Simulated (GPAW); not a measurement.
# O K edges of MnH2O2, SiO2 and YBrO

What does the O K edge say about the empty states of the neighbours?

Each spectrum comes from a core-hole supercell calculation (GPAW, LDA (with +U on some cations), full core hole (charged cell), supercells with 5.0 to 7.7 Å between holes, Gaussian full width 0.9 eV up to 4 eV, rising linearly to 3.5 eV at 25 eV). Logs are left out.

### Step 1. The absorbers

| crystal | absorber's surroundings | own zero (eV) | rising edge (eV) | first and strongest maxima up to 24 eV above its own zero, eV (height) |
| --- | --- | --- | --- | --- |
| MnH2O2 (Cm) | 1 H at 0.97 Å and 3 Mn at 2.19 Å (distorted tetrahedral, site symmetry m) | 526.5 | 528.0 | 3.6 eV (2.25), 5.3 eV (2.83), 13.1 eV (0.72) and 21.5 eV (1.04) |
| SiO2 (I-42d) | 2 Si at 1.62 Å (bent, 138°, site symmetry 2) | 528.9 | 530.7 | 3.7 eV (3.03), 8.0 eV (1.14) and 22.7 eV (0.85) |
| YBrO (P4/nmm) | 4 Y at 2.23 Å (distorted tetrahedral, site symmetry -4m2) | 527.2 | 527.1 | 2.5 eV (3.01), 5.4 eV (0.75), 8.4 eV (1.24) and 13.7 eV (0.92) |

The rising edge is the photon energy at which the scaled intensity first reaches 0.6 (total-energy differences plus the lowest empty eigenvalue of the charged cell, less 8.8 eV, the free-atom term for the hole's spin; none where the hole was spin-polarised); it carries a common error. In the free atom LDA prices this hole about 4 eV below PBE, which is itself good to a few eV.

### Step 2. The spectra

Energy from 526.5 eV, the lowest zero; each curve has a mean of 1 over its first 20 eV:

```tsv
E (eV)	MnH2O2	SiO2	YBrO
-2.00	0.00	0.00	0.00
-1.25	0.00	0.00	0.00
-0.50	0.00	0.00	0.00
0.25	0.02	0.00	0.18
1.00	0.23	0.00	1.39
1.75	0.80	0.00	1.66
2.50	0.92	0.04	1.87
3.25	1.74	0.25	3.00
4.00	1.84	0.53	1.31
4.75	2.13	1.30	0.68
5.50	2.73	2.94	0.56
6.25	1.98	3.03	0.73
7.00	1.61	2.72	0.63
7.75	1.33	1.85	0.79
8.50	1.04	1.22	1.10
9.25	0.84	0.94	1.24
10.00	0.79	1.07	1.16
10.75	0.73	1.10	1.01
11.50	0.63	0.85	0.81
12.25	0.65	0.72	0.69
13.00	0.71	0.66	0.71
13.75	0.65	0.56	0.86
14.50	0.53	0.51	0.92
15.25	0.47	0.52	0.87
16.00	0.50	0.56	0.86
16.75	0.60	0.61	0.86
17.50	0.71	0.62	0.77
18.25	0.79	0.63	0.65
19.00	0.86	0.63	0.59
19.75	0.93	0.62	0.61
20.50	1.00	0.63	0.65
21.25	1.03	0.68	0.68
22.00	1.03	0.74	0.69
22.75	0.99	0.79	0.68
23.50	0.93	0.82	0.68
24.25	0.88	0.84	0.70
25.00	0.85	0.85	0.72
25.75	0.83	0.85	0.73
26.50	0.83	0.83	0.74
27.25	0.80	0.80	0.76
28.00	0.76	0.78	0.81
28.75	0.70	0.78	0.87
29.50	0.66	0.80	0.92
30.25	0.65	0.81	0.94
31.00	0.68	0.81	0.96
31.75	0.72	0.81	0.98
```

### Step 3. Reading

After the best relative shift (up to 4 eV allowed) the most alike pair, SiO2 (I-42d) and MnH2O2 (Cm), differs by 28 % r.m.s., the least alike, YBrO (P4/nmm) and MnH2O2 (Cm), by 41 %. Between 0 and 20 eV on the axis shown, these two part most near 5.2 eV, where MnH2O2 (Cm) is higher by 2.3. The rising edges span 3.6 eV, lowest for YBrO (P4/nmm). For MnH2O2 (Cm): a K edge sees empty p states; the first features are O p mixed into the empty d states of the Mn neighbours, and the broad ones above probably into the cations' higher empty bands. For SiO2 (I-42d): a K edge sees empty p states on the absorber. For YBrO (P4/nmm): a K edge sees empty p states; the first features are O p mixed into the empty d states of the Y neighbours, and the broad ones above probably into the cations' higher empty bands.

The hole lies in one spin channel, while the script sums the empty states of both and takes the lower zero; where the two channels are split, this blurs and shifts the curve. The spins start ferromagnetically in a simple order, which needn't be the measured one; gap and edge can depend on it. Lifetime broadening is put in by hand, and intensities beyond about 20 eV depend on it. Meshes are coarse enough for small ripples in MnH2O2 (Cm), SiO2 (I-42d) and YBrO (P4/nmm). Some cells keep the holes under 6.5 Å apart, so shapes are probably not fully converged. MnH2O2 (Cm) has several inequivalent sites of the absorber; only the listed one is shown, while a measurement adds them all. The structures are entries of the Crystallography Open Database and the Materials Project (computed), used as given.

Measured cost of this study's runs, whether or not they are used above (GPAW, cutoff 500 eV), on shared hosts:

| run | level | formula | atoms | k-mesh | spectrum's k-mesh | empty bands | core hole | hardware | runs | wall time |
| --- | --- | --- | --- | --- | --- | --- | --- | --- | --- | --- |
| SCF | LDA | YBrO | 6 | 7×7×3 | – | – | – | 4 MPI ranks of Arm Neoverse V2 | 1 | 10 s |
| SCF | LDA | YBrO | 24 | 2×2×2 | – | – | – | 4 MPI ranks of Arm Neoverse V2 | 1 | 2.3 min |
| core-level spectrum | LDA | YBrO | 24 | 2×2×2 | 2×2×2 | 345 | FCH | 4 MPI ranks of Arm Neoverse V2 | 1 | 13 min |
| SCF | LDA | YBrO | 12 | 3×3×3 | – | – | – | 4 MPI ranks of Arm Neoverse V2 | 1 | 47 s |
| SCF | LDA | SiO2 | 6 | 7×7×7 | – | – | – | 4 MPI ranks of Arm Neoverse V2 | 1 | 44 s |
| SCF | LDA | SiO2 | 12 | 4×4×3 | – | – | – | 4 MPI ranks of Arm Neoverse V2 | 5 | 26 to 30 s each |
| core-level spectrum | LDA | SiO2 | 12 | 4×4×3 | 5×5×4 | 103 | FCH | 4 MPI ranks of Arm Neoverse V2 | 1 | 2.6 min |
| SCF | LDA+U, spin-polarised | MnH2O2 | 5 | 9×9×6 | – | – | – | 4 MPI ranks of Intel Xeon Platinum 8488C (Sapphire Rapids) | 1 | 32 s |
| SCF | LDA+U, spin-polarised | MnH2O2 | 15 | 3×3×3 | – | – | – | 4 MPI ranks of Intel Xeon Platinum 8488C (Sapphire Rapids) | 1 | 38 s |
| core-level spectrum | LDA+U, spin-polarised | MnH2O2 | 15 | 3×3×3 | 3×3×3 | 97 | FCH | 4 MPI ranks of Intel Xeon Platinum 8488C (Sapphire Rapids) | 1 | 84 s |

[Logs are printed without paths, hosts, clocks, repeated set-up lines and the standing remarks that a program may print on its own settings, such as how far it seeks lower states.]

[Hosts, paths, dates, database ids (printed as entryN), source tags and the programs' standing remarks are cut or masked in the printed files.]
